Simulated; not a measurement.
# The antisite Br_O in Na3BrO (Pm-3m) at charge +1, part 2 of 2

How does the lattice of Na3BrO (Pm-3m) respond to Br_O at charge +1, and which states lie at the filling edge? The model is a cell of 60 host atoms with 1 O taken out and 1 Br put in.

Plane-wave PAW DFT, PBEsol; relaxation and single points of a defect supercell at fixed charge in a uniform background.

So far: The structure; Relaxing the atoms, PBEsol.

## 3. Single point on the relaxed structure

Level of this step: plane-wave PAW DFT, PBEsol; single point of a charged defect supercell on the structure relaxed with PBEsol.

Defect states can disperse in a cell of this size, so the energy is taken again at a 2×2×2 shifted mesh, on the relaxed structure. This run also reports how far each state near the gap is spread.

The sampling is now a 2×2×2 shifted mesh.

qp1.point/input.yaml

```yaml
crystal:
  checkpoint: "../qp1.relax.run"
  host: checkpoint
total_charge: 1
basis:
  ecutwfc: 420
  xc_grid: 2
hamiltonian:
  xc: pbesol
kpoints:
  mp_grid: { grid: [2, 2, 2], shift: [0.5, 0.5, 0.5] }
scf:
  occupations: { method: fermi_dirac, width: 0.01 }
  max_iter: 60
output:
  forces: true
  eigenvalues: true
  charged_corrections:
    epsilon: 3.26
    static_epsilon: 9.4
    defect_position: [0.666667, 0.416667, 0.75]
  eigenstates: { localisation: true }
  populations: true
  band_densities: [{ bands: [v1, v1] }, { bands: [c1, c1] }]
  write_density: true
  write_potential: true
  volumetric_format: npy
  elf: true
checkpoint:
  read: "../qp1.relax.run"
  write: "../qp1.point.run"
  compress: false
  write_wavefunctions: false
  write_every: 100000
```

The run is started by

```bash
$ dft run input.yaml --threads 4 --pin off --max-ram 7536MiB --backend cpu --events-out ev --progress --plain --runs-dir out
```

Numbers of over 12 decimals in the logs are rounded to 6 here.

The log of the run:

```text
[...]
crystal.checkpoint: the structure is that of <dir>, a `relax` run, at its step 13: its result, under pbesol at a charge of 1 e; 60 atoms read, 0 with a starting moment; crystal.structure_sha256 for this input is
[...]
Crystal: 60 atoms, lattice volume = 1124.429 Å³
Basis set: ecut = 420 eV, 22007 PW (Γ), exchange–correlation on 144×180×128 points (8 copies of the dense FFT grid, shifted against one another)
Bands: 300, of which v1, the nominal top of the filled ones, is band 240 counted from 1 (239 counted from 0)
Symmetry: 1 space group operations
[...]
k-points: 4 of 8 (time reversal used)
[...]
Stability of the state it starts from, as read at its close in the unpolarized treatment: not read negative (Ritz values of 1 − χ₀K, real part plus size of imaginary part, from 1.0 to 1.2, by its mixing steps under no symmetry)
[...]
iter 1 solved again at ethr=3.77e-7 eV; its pass at ethr=3.10e-3 eV (dr2=1.81e-3 eV) is discarded
[...]
SCF iter   5: F=-94933.135278 eV  HF=-94933.135278 eV  |F-HF|=1.29e-8  |Δ(HF+E_count)|=   4.84e-7  Δρ=2.43e-6  dr2=7.39e-8  ethr=2.08e-11  ⟨swp⟩=10.5  Hψ=8059  notcnv=0
SCF 1 converged in 5 iterations: F = -94933.135278 eV  dr2 = 7.39e-8
[...]
SCF converged after 5 iterations
Free energy (F): -94933.135278 eV
[...]
Internal energy: -94933.135278 eV  (E = F + TS)
E sigma→0 (E₀):  -94933.135278 eV
Fermi energy:    5.026767 eV
[...]
--- Forces (eV/Å), atoms counted from 1 ---
  atom   1  Na    -0.00031675    -0.00108582     0.00020995
  atom   2  Na     0.00039869    -0.00124854    -0.00109123
  [... 6 atoms left out ...]
  atom   9  Na     0.00070666    -0.00045361    -0.00657543
  [... 1 atom left out ...]
  atom  11  Br     0.00153398     0.00185100     0.00101175
  [... 6 atoms left out ...]
  atom  18  Na    -0.00530787     0.00039476     0.00193889
  [... 1 atom left out ...]
  atom  20  Na     0.00095986     0.00611408     0.00108384
  [... 3 atoms left out ...]
  atom  24  Na     0.00151282     0.00066139    -0.00671992
  [... 1 atom left out ...]
  atom  26  Br    -0.00347502    -0.00113744    -0.00203833
  [... 3 atoms left out ...]
  atom  30  Br     0.01664580    -0.01227386     0.00971425
  [... 9 atoms left out ...]
  atom  40  Br     0.00351452    -0.00122963     0.00093421
  [... 6 atoms left out ...]
  atom  47  Na    -0.00994454    -0.00071156    -0.00085801
  [... 3 atoms left out ...]
  atom  51  Na     0.00108039     0.00263734     0.00091205
  [... 9 atoms left out ...]
  max |Σ_I F_I| component: 2.94e-5 eV/Å
--- Charged-cell corrections in eV (Makov–Payne, q = +1.000 e, ε = 3.260 of the electrons, 9.400 with the ions) ---
[...]
E_corr1          = +0.589695  (monopole, q²α_M/2εL)
  F Makov-Payne    = n/a  (the rows are of the electrons' constant alone; dft place-levels tells what screens the charge)
[...]
--- Band table (eV) ---
[...]
[... further k-points left out ...]
--- Löwdin populations: 60 sites ---
  site symbol       q [e]
     0     Na      8.3319
     1     Na      8.3318
  [... 6 atoms left out ...]
     8     Na      8.3386
  [... 1 atom left out ...]
    10     Br      7.5399
  [... 6 atoms left out ...]
    17     Na      8.3385
  [... 1 atom left out ...]
    19     Na      8.3383
  [... 3 atoms left out ...]
    23     Na      8.3387
  [... 1 atom left out ...]
    25     Br      7.5399
  [... 3 atoms left out ...]
    29     Br      7.5528
  [... 9 atoms left out ...]
    39     Br      7.5399
  [... 6 atoms left out ...]
    46     Na      8.3386
  [... 3 atoms left out ...]
    50     Na      8.3384
  [... 9 atoms left out ...]
  spilling = 0.004203 (of n_electrons = 480.000000)
--- Band densities, each state counted as filled ---
  window                                       electrons  max residual (eV)  cut levels
  bands: [v1, v1]                               2.000000             3.0e-9           0
  bands: [c1, c1]                               2.000000             3.1e-4           0
```

Elapsed: 99 s, on 4 threads of Arm Neoverse V1, shared host; peak memory 5.3 GiB; 6.4 min of CPU time.

Under PBEsol at a 2×2×2 shifted mesh the largest force component on this structure is 0.02 eV/Å.

States next to the filling edge at the first k-point, on the run's own zero (eigenstates.tsv). The participation number counts the atoms that a state is spread over, of 60; bands count from 0.

```csv
spin,band,energy (eV),occupation,participation,largest share on,share
both,234,3.615,2.00,9.6,O44,0.18
both,235,3.640,2.00,10.3,O13,0.18
both,236,3.643,2.00,6.6,O60,0.26
both,237,3.663,2.00,5.9,O45,0.31
both,238,3.697,2.00,7.3,O45,0.29
both,239,3.718,2.00,5.9,O45,0.32
both,240,6.530,0.00,57.5,Na5,0.02
both,241,7.087,0.00,57.6,Br27,0.02
both,242,7.497,0.00,56.1,Br26,0.02
both,243,7.754,0.00,52.6,Na9,0.03
both,244,8.106,0.00,49.1,Na9,0.03
```

Under PBEsol at the first k-point of a 2×2×2 shifted mesh, the highest filled state is spread over 6 of 60 atoms, and the lowest empty one, 2.81 eV above it, is spread over 57 of 60 atoms.

Löwdin populations of the atoms near the centre, and their excess over far atoms of the same element, which can also hold differences between inequivalent host sites (the log counts sites from 0):

```csv
atom,distance from the centre (Å),electrons,excess
Br30,0.00,7.553,0.023
Na24,2.60,8.339,0.006
Na9,2.60,8.339,0.006
Na20,2.61,8.338,0.005
Na51,2.61,8.338,0.006
Na47,2.62,8.339,0.006
Na18,2.62,8.338,0.006
Br26,3.86,7.540,0.010
```

Smooth density of the highest filled band in the ab plane at fractional z = 0.750, through the centre, with atoms of Na and O and Br within 0.45 Å of it.

Values in units of 1e-2 Å⁻³, 13 rows by 16 columns, each cell a mean:
```
0.0 0.0 0.0 0.0 0.0 0.0 0.0 0.0 0.1 0.6 6.6 5.7 0.7 0.1 0.0 0.0
0.0 0.0 0.0 0.0 0.0 0.0 0.0 0.0 0.2 1.4 7.9 3.0 0.3 0.1 0.0 0.0
1.1 0.4 0.1 0.0 0.0 0.0 0.0 0.0 0.1 0.2 0.2 0.1 0.0 0.1 0.1 0.8
1.2 0.3 0.0 0.0 0.0 0.0 0.0 0.1 0.0 0.0 0.0 0.0 0.0 0.0 0.2 1.1
0.0 0.0 0.0 0.0 0.1 1.2 0.5 0.1 0.0 0.0 0.0 0.0 0.0 0.0 0.0 0.0
0.0 0.0 0.0 0.2 1.5 1.6 0.2 0.0 0.0 0.0 0.0 0.0 0.0 0.0 0.0 0.0
0.0 0.0 0.0 0.1 0.2 0.1 0.0 0.0 0.0 0.0 0.0 0.0 0.0 0.0 0.0 0.0
0.0 0.0 0.1 0.0 0.0 0.0 0.0 0.0 0.0 0.0 0.0 0.0 0.0 0.0 0.0 0.0
0.2 0.2 0.0 0.0 0.0 0.0 0.0 0.0 0.0 0.0 0.0 0.0 0.0 0.0 0.0 0.0
2.1 0.7 0.1 0.0 0.0 0.0 0.0 0.0 0.0 0.0 0.0 0.0 0.0 0.0 0.1 0.6
0.7 0.0 0.0 0.0 0.0 0.0 0.0 0.0 0.0 0.0 0.0 0.0 0.0 0.0 0.1 0.9
0.0 0.0 0.0 0.1 0.7 1.4 0.7 0.1 0.0 0.0 0.0 0.0 0.0 0.1 0.0 0.0
0.0 0.0 0.0 0.1 0.7 1.0 0.3 0.1 0.1 0.0 0.2 0.3 0.1 0.1 0.0 0.0
```
Columns run along a (10.2 Å), rows up along b (12.8 Å). Atoms in or near the plane, at fractional coordinates: Na at (0.17, 0.16), Na at (0.50, 0.00), Na at (0.85, 0.32), Na at (0.17, 0.42), Na at (0.48, 0.23), Na at (0.84, 0.08), O at (0.01, 0.24), O at (0.33, 0.07), Br at (0.67, 0.42), Na at (0.16, 0.67), Na at (0.48, 0.52), Na at (0.83, 0.84), Na at (0.17, 0.92), Na at (0.49, 0.76) and more.

Smooth density of the lowest empty band in the ab plane at fractional z = 0.750, through the centre, with atoms of Na and O and Br within 0.45 Å of it.

Ten steps, logarithmic in the rise over the least value, from '_' (0.02 × 1e-2 Å⁻³) to '@' (2.15 × 1e-2 Å⁻³), each cell a mean:
```
========::..__..::------::--==--__..--++**==::::--========
======::==++--::==========--::::..==%%@@@@**::::--========
==--::..==--::================--..++%%@@##--....::::--====
::::::....--================--::..::----::..__==++==..::::
****==::--================--::::__::--------::--==::..::==
@@%%++::----============--==++++::============----::..**@@
%%++..__..::::--======--..--==--==++++++++++++++==::::**%%
::::..::++++::::::::::::..::--==++++++++++++++++==::__..::
====--::----....==****++::--==++++++++++++++++==--::..::--
++++++==--::::==%%@@@@**::::--==++++++++++++==--====--==++
++++++====--::++%%%%##--__::------==++======--::::--++++++
++++++====--..::::::::....++**==::--::::::::::::====++++++
++++++==--::..::--======------::::::==++**++--..--==++++++
++++==--++**----++++++++++====::..++**++****==..--==++++++
++==--::++==--==++++++++++====::::********++..::--====++++
--::....::--==++++++++++++++==::..==++==--..::::====------
==++--::--====++++++++++++====--::::::----==----++++..__::
@@@@**::--====++++++++++==----::--==++++++++==--::..__==%%
@@##==..::::--==++++++==::--==--==++++++++++++++==--::++%%
==::..__==++--::----::..__..--==++++++++++++++++==--::--==
------..====::....--++==..::==++++++++++++++++==--....::--
======--::::..::**@@@@##--::--==++++++++++==----++++::--==
==========--::==##@@%%++....::----========--..--++----====
==========--::--====--....::++++::::--::::......::--======
```
Columns run along a (10.2 Å), rows up along b (12.8 Å). Atoms in or near the plane, at fractional coordinates: Na at (0.17, 0.16), Na at (0.50, 0.00), Na at (0.85, 0.32), Na at (0.17, 0.42), Na at (0.48, 0.23), Na at (0.84, 0.08), O at (0.01, 0.24), O at (0.33, 0.07), Br at (0.67, 0.42), Na at (0.16, 0.67), Na at (0.48, 0.52), Na at (0.83, 0.84), Na at (0.17, 0.92), Na at (0.49, 0.76) and more.

ELF in the ab plane at fractional z = 0.750, through the centre, with atoms of Na and O and Br within 0.45 Å of it. It is the smooth field of the valence electrons, not physical close to the nuclei.

Values, 13 rows by 16 columns, each cell a mean:
```
0.02 0.12 0.39 0.40 0.13 0.19 0.09 0.45 0.34 0.38 0.70 0.76 0.52 0.08 0.02 0.02
0.22 0.20 0.40 0.33 0.04 0.02 0.02 0.02 0.19 0.67 0.72 0.64 0.29 0.40 0.38 0.08
0.72 0.66 0.20 0.02 0.02 0.02 0.05 0.33 0.39 0.17 0.25 0.09 0.41 0.41 0.28 0.64
0.70 0.40 0.32 0.41 0.07 0.13 0.14 0.45 0.41 0.10 0.02 0.02 0.02 0.08 0.48 0.75
0.19 0.28 0.48 0.33 0.46 0.73 0.60 0.20 0.03 0.02 0.03 0.02 0.07 0.35 0.33 0.16
0.02 0.02 0.08 0.49 0.78 0.66 0.51 0.30 0.38 0.07 0.10 0.14 0.16 0.43 0.30 0.03
0.03 0.02 0.17 0.24 0.31 0.33 0.25 0.50 0.37 0.35 0.75 0.79 0.64 0.21 0.02 0.03
0.02 0.26 0.48 0.51 0.09 0.02 0.03 0.07 0.42 0.81 0.19 0.45 0.76 0.21 0.07 0.02
0.43 0.28 0.23 0.09 0.02 0.03 0.02 0.04 0.34 0.72 0.79 0.64 0.26 0.44 0.52 0.16
0.64 0.77 0.29 0.06 0.02 0.02 0.09 0.41 0.40 0.08 0.14 0.04 0.18 0.36 0.30 0.67
0.68 0.31 0.40 0.52 0.13 0.26 0.18 0.36 0.25 0.02 0.03 0.03 0.02 0.05 0.32 0.68
0.08 0.18 0.39 0.28 0.58 0.68 0.74 0.31 0.04 0.02 0.02 0.02 0.24 0.43 0.41 0.07
0.02 0.02 0.04 0.34 0.73 0.72 0.46 0.32 0.47 0.25 0.19 0.22 0.25 0.38 0.21 0.02
```
Columns run along a (10.2 Å), rows up along b (12.8 Å). Atoms in or near the plane, at fractional coordinates: Na at (0.17, 0.16), Na at (0.50, 0.00), Na at (0.85, 0.32), Na at (0.17, 0.42), Na at (0.48, 0.23), Na at (0.84, 0.08), O at (0.01, 0.24), O at (0.33, 0.07), Br at (0.67, 0.42), Na at (0.16, 0.67), Na at (0.48, 0.52), Na at (0.83, 0.84), Na at (0.17, 0.92), Na at (0.49, 0.76) and more.

From the caveats of place-levels on the PBEsol run of this state at a 2×2×2 shifted mesh, each cut to its opening words:

- charge +1: how wide its charge is, is not read beside other atoms or cores, and a band state would take no correction

## 4. Results

| Item | Value |
| --- | --- |
| charge | +1 |
| total moment | none, the run has no spin polarisation |
| energy gained in the first finished relaxation of this state as set up | 3.39 eV, from the randomly displaced start |
| largest displacement from the ideal sites | 0.62 Å |
| neighbours of Br30 | Na 2.60, Na 2.60, Na 2.61, Na 2.61, Na 2.62, Na 2.62 Å |
| move of Br30 off its site | 0.00 Å |
| highest filled state at the first k-point | spread over 6 of 60 atoms |
| lowest empty state at the first k-point | 2.81 eV above it, spread over 57 of 60 atoms |

In words: At charge +1 the cell relaxes by 3.39 eV from its start (a figure that depends in part on that start) in its first finished relaxation; after the last one (PBEsol) atoms stand up to 0.62 Å from the ideal sites; at the first k-point the highest filled state is spread over 6 of 60 atoms and the lowest empty one lies 2.81 eV above it. place-levels (PBEsol) holds charge +1 at 0 μB, and puts (+1/0) at 2.04 eV (with band filling) above the valence top, with a gap of 1.94 eV. The energy fell by 3.394 eV from the randomly displaced start; against the sites as typed, Na24 ends farthest off, by 0.62 Å, once the mean shift is taken out. Against a neutral run at the same places, place-levels reads the difference in charge as wide (4.48 Å where it is widest against the cell, wide from 1.67 Å); the carrier so read can be that of either run. What this leaves open: PBEsol makes the gap too small and tends to spread out bound carriers.

[Logs are printed without paths, hosts, clocks, repeated set-up lines and the standing remarks that a program may print on its own settings, such as how far it seeks lower states.]

[Hosts, paths, dates, database ids (printed as entryN), source tags and the programs' standing remarks are cut or masked in the printed files.]

[A defect's name tells the site on which it was built; relaxed atoms can leave that site.]

[For some hosts the program warned that the k-mesh of the response run may be too coarse for force constants and the static dielectric constant; such warnings are not shown here.]
